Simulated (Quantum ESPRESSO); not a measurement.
# HfS2 (P-3m1): functionals and potentials for phonons, part 3 of 5

Aim: how far do the phonons of HfS2 (P-3m1) hang on the functional and the potentials?

Quantum ESPRESSO 7.5; DFT LDA, scalar-relativistic, plane waves, PseudoDojo norm-conserving pseudopotentials.

So far, highest mode moved by the LO-TO term (cm⁻¹): step 7 (modes along a direction of q (1 0 0)) 300; step 8 (q direction 0×0×1) 327.

**9. The LO-TO splitting (1 1 1)**

Contents of dynmat.in:

```
 &input
    fildyn='g.dyn',
    asr='crystal',
    fileig='dynmat.eig',
    q(1)=1.0,
    q(2)=1.0,
    q(3)=1.0,
 /
```

Launch:

```bash
> dynmat.x -in dynmat.in > dynmat.out
```

The program printed:

```text
[banners, grids, parts of the stress and lines that vanish by symmetry left out]
[banner, memory and clock lines left out]
Program DYNMAT v.7.5

     Reading Dynamical Matrix from file g.dyn
     ...Force constants read
     ...epsilon and Z* read
     Acoustic Sum Rule: || Z*(ASR) - Z*(orig)|| =    8.135532E-02
     Acoustic Sum Rule: ||dyn(ASR) - dyn(orig)||=    7.783719E-06

     Polarizability (A^3 units)
     multiply by 0.235303 for Clausius-Mossotti correction
        57.914681    0.000000    0.000000
         0.000000   57.914681   -0.000000
         0.000000    0.000000   28.298699

     IR activities are in (D/A)^2/amu units

# mode   [cm-1]    [THz]      IR
    1     -0.00   -0.0000    0.0000
    2      0.00    0.0000    0.0000
[...]
8    320.15    9.5980    5.7169
    9    334.79   10.0367    0.0000

[end of the log left out, with the tail of the file of modes that dynmat.x writes under the same name]
```

Wall time 0.74 s (1 thread of Intel Xeon at 2.70GHz, shared host).

Read from the output:

- highest mode moved by the LO-TO term: 320.1 cm⁻¹

Zone-centre frequencies as printed; negative means imaginary. Modes:

```tsv
mode	frequency (cm⁻¹)
1	0
2	0
3	0
4	154.7
5	265
6	265
7	267.2
8	320.1
9	334.8
```

The field moves 2 modes; the highest of them now lies at 320 cm⁻¹, where the highest that moved away lay at 309.

**10. Relaxation, PBE, PseudoDojo NC**

Each level has its own equilibrium cell, and frequencies belong to that cell.

The potential files change with the level, under the same file names as before.

This step: DFT PBE, scalar-relativistic, plane waves, PseudoDojo norm-conserving pseudopotentials (Quantum ESPRESSO 7.5).

Contents of relax.in:

```
 &control
    calculation='vc-relax',
    prefix='x',
    outdir='./tmp',
    pseudo_dir='./pseudo',
    tprnfor=.true.,
    tstress=.true.,
    forc_conv_thr=2.0d-05,
    etot_conv_thr=1.0d-07,
    nstep=40,
 /
 &system
    ibrav=4,
    celldm(1)=6.70757895,
    celldm(3)=1.59890053,
    nat=3,
    ntyp=2,
    ecutwfc=70,
    occupations='fixed',
    nbnd=14,
 /
 &electrons
    conv_thr=1.0d-11,
    mixing_beta=0.7,
    electron_maxstep=100,
 /
 &ions
 /
 &cell
    press_conv_thr=0.2,
 /
ATOMIC_SPECIES
 Hf    178.4900  Hf.upf
 S      32.0600  S.upf
ATOMIC_POSITIONS crystal
 Hf     0.000000000   0.000000000   0.000000000
 S      0.666666667   0.333333333   0.745994855
 S      0.333333333   0.666666667   0.254005145
K_POINTS automatic
 9 9 4 0 0 0
```

Launch:

```bash
> OMP_NUM_THREADS=1 mpirun -n 4 pw.x -nk 4 -in relax.in > relax.out
```

The program printed:

```text
[banners, grids, parts of the stress and lines that vanish by symmetry left out]
[banner, memory and clock lines left out]
Program PWSCF v.7.5

[...]
kinetic-energy cutoff     =      70.0000  Ry
     charge density cutoff     =     280.0000  Ry
     scf convergence threshold =      1.0E-11
[...]
energy convergence thresh.=      1.0E-07
     force convergence thresh. =      2.0E-05
     press convergence thresh. =      2.0E-01
     Exchange-correlation= PBE
                           (   1   4   3   4   0   0   0)
[...]
12 Sym. Ops., with inversion, found
[...]
number of k points=    43
[...]
End of self-consistent calculation
[...]
highest occupied, lowest unoccupied level (ev):     8.5146    9.3232
!    total energy              =    -157.17825306 Ry
[...]
convergence has been achieved in  13 iterations
[...]
charge density cutoff     =     280.0000  Ry
     scf convergence threshold =      1.0E-13
[...]
press convergence thresh. =      2.0E-01
     Exchange-correlation= PBE
                           (   1   4   3   4   0   0   0)
[...]
12 Sym. Ops., with inversion, found
[...]
number of k points=    43
[...]
End of self-consistent calculation
[...]
highest occupied, lowest unoccupied level (ev):     5.3190    6.6110
!    total energy              =    -157.19012474 Ry
[...]
convergence has been achieved in  21 iterations
[...]
atom    1 type  1   force =     0.00000000   -0.00000000    0.00000000
     atom    2 type  2   force =     0.00000000   -0.00000000    0.00000443
     atom    3 type  2   force =    -0.00000000   -0.00000000   -0.00000443
     Total force =     0.000006     Total SCF correction =     0.000001
[...]
total   stress  (Ry/bohr**3)                   (kbar)     P=        0.17
[...]
XML data file, charge density, pseudopotentials, collected wavefunctions
```

Run time: 4.4 min. Hardware: 4 MPI ranks; 18 min of CPU time.

Step by step:

```tsv
step	energy less that of the first step (eV)	largest force (eV/Å)	pressure (GPa)	volume (Å³)
1	0.0000	0.4554	7.62	61.92
2	-0.0784	0.1559	2.47	64.36
3	-0.0929	0.3330	0.61	65.67
4	-0.1022	0.3614	-0.29	66.71
5	-0.1095	0.3225	-0.58	67.43
6	-0.1183	0.2311	-0.65	68.27
7	-0.1276	0.0772	-0.42	69.36
8	-0.1336	0.0674	-0.02	70.34
9	-0.1387	0.1444	0.31	71.08
10	-0.1459	0.1808	0.60	72.01
11	-0.1543	0.1461	0.72	73.33
12	-0.1587	0.0541	0.48	74.76
13	-0.1599	0.0068	0.22	75.86
14	-0.1604	0.0076	0.04	76.94
15	-0.1605	0.0028	0.00	77.44
16	-0.1605	0.0005	0.00	77.49
17	-0.1605	0.0001	0.00	77.48
18	-0.1615	0.0001	0.02	77.48
```

```tsv
cell as run	before	after	change
a (Å)	3.549	3.651	+2.8 %
b (Å)	3.549	3.651	+2.8 %
c (Å)	5.675	6.714	+18.3 %
volume (Å³/atom)	20.64	25.83	+25.1 %
```

The atoms that moved most (Å, as changes of fractional coordinates times the final cell):

```tsv
atom	dx	dy	dz	length
S3	0.000	0.000	-0.260	0.260
S2	0.000	0.000	0.260	0.260
```

The relaxed structure:

```
CELL_PARAMETERS angstrom
3.65052 0.00000 0.00000
-1.82526 3.16145 0.00000
0.00000 0.00000 6.71384
ATOMIC_POSITIONS crystal
Hf 0.00000 0.00000 0.00000
S 0.66667 0.33333 0.78475
S 0.33333 0.66667 0.21525
```

Read from the output:

| Quantity | Value |
| --- | --- |
| volume per atom | 25.83 Å³ |
| pressure | 0.017 GPa |
| gap on the k-mesh | 1.292 eV |

The volume changes by +25.1 % from the cell with which this run began.

**11. Self-consistent run for the response, PBE, PseudoDojo NC**

Contents of scf.in:

```
 &control
    calculation='scf',
    prefix='x',
    outdir='./tmp',
    pseudo_dir='./pseudo',
    tprnfor=.true.,
    tstress=.true.,
 /
 &system
    ibrav=4,
    celldm(1)=6.89848737,
    celldm(3)=1.83914445,
    nat=3,
    ntyp=2,
    ecutwfc=58.0,
    occupations='fixed',
    nbnd=14,
 /
 &electrons
    conv_thr=1.0d-12,
    mixing_beta=0.7,
    electron_maxstep=100,
 /
ATOMIC_SPECIES
 Hf    178.4900  Hf.upf
 S      32.0600  S.upf
ATOMIC_POSITIONS crystal
 Hf     0.000000000   0.000000000   0.000000000
 S      0.666666667   0.333333333   0.784751212
 S      0.333333333   0.666666667   0.215248788
K_POINTS automatic
 9 9 4 0 0 0
```

Launch:

```bash
> OMP_NUM_THREADS=1 mpirun -n 4 pw.x -nk 4 -in scf.in > scf.out
```

The program printed:

```text
[banners, grids, parts of the stress and lines that vanish by symmetry left out]
[banner, memory and clock lines left out]
Program PWSCF v.7.5

[...]
kinetic-energy cutoff     =      58.0000  Ry
     charge density cutoff     =     232.0000  Ry
     scf convergence threshold =      1.0E-12
[...]
Exchange-correlation= PBE
                           (   1   4   3   4   0   0   0)
[...]
12 Sym. Ops., with inversion, found
[...]
number of k points=    43
[...]
End of self-consistent calculation
[...]
highest occupied, lowest unoccupied level (ev):     5.3190    6.6110
!    total energy              =    -157.19008004 Ry
[...]
convergence has been achieved in  15 iterations
[...]
atom    1 type  1   force =     0.00000000    0.00000000    0.00000000
     atom    2 type  2   force =     0.00000000    0.00000000    0.00000194
     atom    3 type  2   force =     0.00000000    0.00000000   -0.00000194
     Total force =     0.000003     Total SCF correction =     0.000001
[...]
total   stress  (Ry/bohr**3)                   (kbar)     P=        0.15
[...]
XML data file, charge density, pseudopotentials, collected wavefunctions
```

Run time: 32 s. Hardware: 4 MPI ranks.

Numbers from this step:

| Quantity | Value |
| --- | --- |
| pressure | 0.015 GPa |

**12. Zone-centre response, PBE, PseudoDojo NC**

It starts from a fresh copy of the ground state of step 11.

Contents of ph.in:

```
phonons
 &inputph
    prefix='x',
    outdir='./tmp',
    fildyn='g.dyn',
    tr2_ph=1.0d-18,
    epsil=.true.,
 /
0.000000000000 0.000000000000 0.000000000000
```

Launch:

```bash
> OMP_NUM_THREADS=1 mpirun -n 4 ph.x -nk 4 -in ph.in > ph.out
```

The program printed:

```text
[banners, grids, parts of the stress and lines that vanish by symmetry left out]
[banner, memory and clock lines left out]
Program PHONON v.7.5

[...]
Exchange-correlation= PBE
                           (   1   4   3   4   0   0   0)
[...]
kinetic-energy cut-off    =      58.0000  Ry
     charge density cut-off    =     232.0000  Ry
     convergence threshold     =      1.0E-18
[...]
Exchange-correlation= PBE
                           (   1   4   3   4   0   0   0)
[...]
q = (   0.0000000   0.0000000   0.0000000 )
     13 Sym.Ops. (with q -> -q+G )
     G cutoff =  279.6636  (  31117 G-vectors)     FFT grid: ( 36, 36, 64)
     number of k points=    43
[...]
Mode symmetry, D_3d (-3m)  point group:
[...]
Dielectric constant
[...]
End of electric fields calculation
          Dielectric constant in cartesian axis
          (       8.987048645       0.000000000       0.000000000 )
[...]
atom    2  S     Mean Z*:       -2.48495
[...]
atom    3  S     Mean Z*:       -2.48495
[...]
q = (    0.000000000   0.000000000   0.000000000 )
[...]
freq (    1) =      -0.009220 [THz] =      -0.307552 [cm-1]
     freq (    2) =      -0.009220 [THz] =      -0.307552 [cm-1]
     freq (    3) =       0.013726 [THz] =       0.457848 [cm-1]
     freq (    4) =       4.248415 [THz] =     141.711872 [cm-1]
     freq (    5) =       4.248415 [THz] =     141.711872 [cm-1]
     freq (    6) =       7.487577 [THz] =     249.758686 [cm-1]
     freq (    7) =       7.487577 [THz] =     249.758686 [cm-1]
     freq (    8) =       9.047922 [THz] =     301.806180 [cm-1]
     freq (    9) =       9.439225 [THz] =     314.858651 [cm-1]
[...]
Mode symmetry, D_3d (-3m)  point group:
     freq (   1-   2) =         -0.3  [cm-1]   --> E_u  L_3'       I
     freq (   3-   3) =          0.5  [cm-1]   --> A_2u L_2'       I
     freq (   4-   5) =        141.7  [cm-1]   --> E_u  L_3'       I
     freq (   6-   7) =        249.8  [cm-1]   --> E_g  L_3        R
     freq (   8-   8) =        301.8  [cm-1]   --> A_2u L_2'       I
     freq (   9-   9) =        314.9  [cm-1]   --> A_1g L_1        R
```

Run time: 8.3 min. Hardware: 4 MPI ranks.

Read from the output:

- miss of the charge sum rule: 0.05133 e
- largest acoustic frequency at the zone centre before the sum rule: 0.46 cm⁻¹
- highest optical zone-centre mode (no LO-TO term): 314.9 cm⁻¹
- lowest optical zone-centre mode: 141.7 cm⁻¹
- mean high-frequency dielectric constant: 7.125
- largest Born charge in size (third of the trace): 4.958 e

Born charge (rows field, columns displacement), before the sum rule (e), principal values of the symmetric part by kind of site:

```tsv
atom	atoms with these values	low	middle	high	mean
Hf1	1	1.38	6.75	6.75	4.96
S2	2	-3.40	-3.40	-0.69	-2.50
```

In full for Hf1:

```
6.75 0.00 0.00
0.00 6.75 0.00
0.00 0.00 1.38
```

The acoustic modes at Γ come out as far as 0.5 cm⁻¹ from zero, where they should vanish, a small numerical error; the Born charges miss their sum rule by 0.051 e, too much: mesh or cutoff is short for the field response.

**13. Zone-centre analysis, PBE, PseudoDojo NC**

Contents of dynmat.in:

```
 &input
    fildyn='g.dyn',
    asr='crystal',
    fileig='dynmat.eig',
    lperm=.true.,
 /
```

Launch:

```bash
> dynmat.x -in dynmat.in > dynmat.out
```

The program printed:

```text
[banners, grids, parts of the stress and lines that vanish by symmetry left out]
[banner, memory and clock lines left out]
Program DYNMAT v.7.5

     Reading Dynamical Matrix from file g.dyn
     ...Force constants read
     ...epsilon and Z* read
     Acoustic Sum Rule: || Z*(ASR) - Z*(orig)|| =    4.191817E-02
     Acoustic Sum Rule: ||dyn(ASR) - dyn(orig)||=    1.029679E-05
     A direction for q was not specified:TO-LO splitting will be absent

     Polarizability (A^3 units)
     multiply by 0.328765 for Clausius-Mossotti correction
        49.247929    0.000000    0.000000
         0.000000   49.247929    0.000000
[...]
IR activities are in (D/A)^2/amu units

# mode   [cm-1]    [THz]      IR
    1     -0.00   -0.0000    0.0000
    2     -0.00   -0.0000    0.0000
[...]
8    301.81    9.0479    0.9339
    9    314.86    9.4392    0.0000

Electronic dielectric permittivity tensor (relative, adimensional)
[...]
... with zone-center polar mode contributions
[...]
-0.000000   39.653234    0.000000
        -0.000000    0.000000    3.683270

[end of the log left out, with the tail of the file of modes that dynmat.x writes under the same name]
```

Wall time 0.71 s (1 thread).

Numbers from this step:

```yaml
mean_static_dielectric_constant: 27.66
```

Unit eigenvectors of the mass-weighted matrix after the sum rule; no LO-TO term. Modes at Γ, with each element's share of the kinetic energy:

```tsv
mode	frequency (cm⁻¹)	symmetry	Hf %	S %
1	0.0	acoustic	74	26
2	0.0	acoustic	74	26
3	0.0	acoustic	74	26
4	141.7	Eu	26	74
5	141.7	Eu	26	74
6	249.8	Eg	0	100
7	249.8	Eg	0	100
8	301.8	A2u	26	74
9	314.9	A1g	0	100
```

Displacements in mode 4 (141.7 cm⁻¹), the largest set to 1:
```
Hf1 -0.36  0.06  0.00
S2   1.00 -0.16  0.00
S3   1.00 -0.16  0.00
```

Displacements in mode 9 (314.9 cm⁻¹), the largest set to 1:
```
Hf1  0.00  0.00  0.00
S2   0.00  0.00  1.00
S3   0.00  0.00 -1.00
```

With PBE and PseudoDojo NC the highest optical mode lies at 315 cm⁻¹, -6.0 % from the first level, in a cell 25.1 % larger.

(Continued in part 4 of 5.)

[Host names and launcher messages were left out of these logs when they were recorded.]

[Logs are printed without paths, hosts, clocks, repeated set-up lines and the standing remarks that a program may print on its own settings, such as how far it seeks lower states.]

[Hosts, paths, dates, database ids (printed as entryN), source tags and the programs' standing remarks are cut or masked in the printed files.]
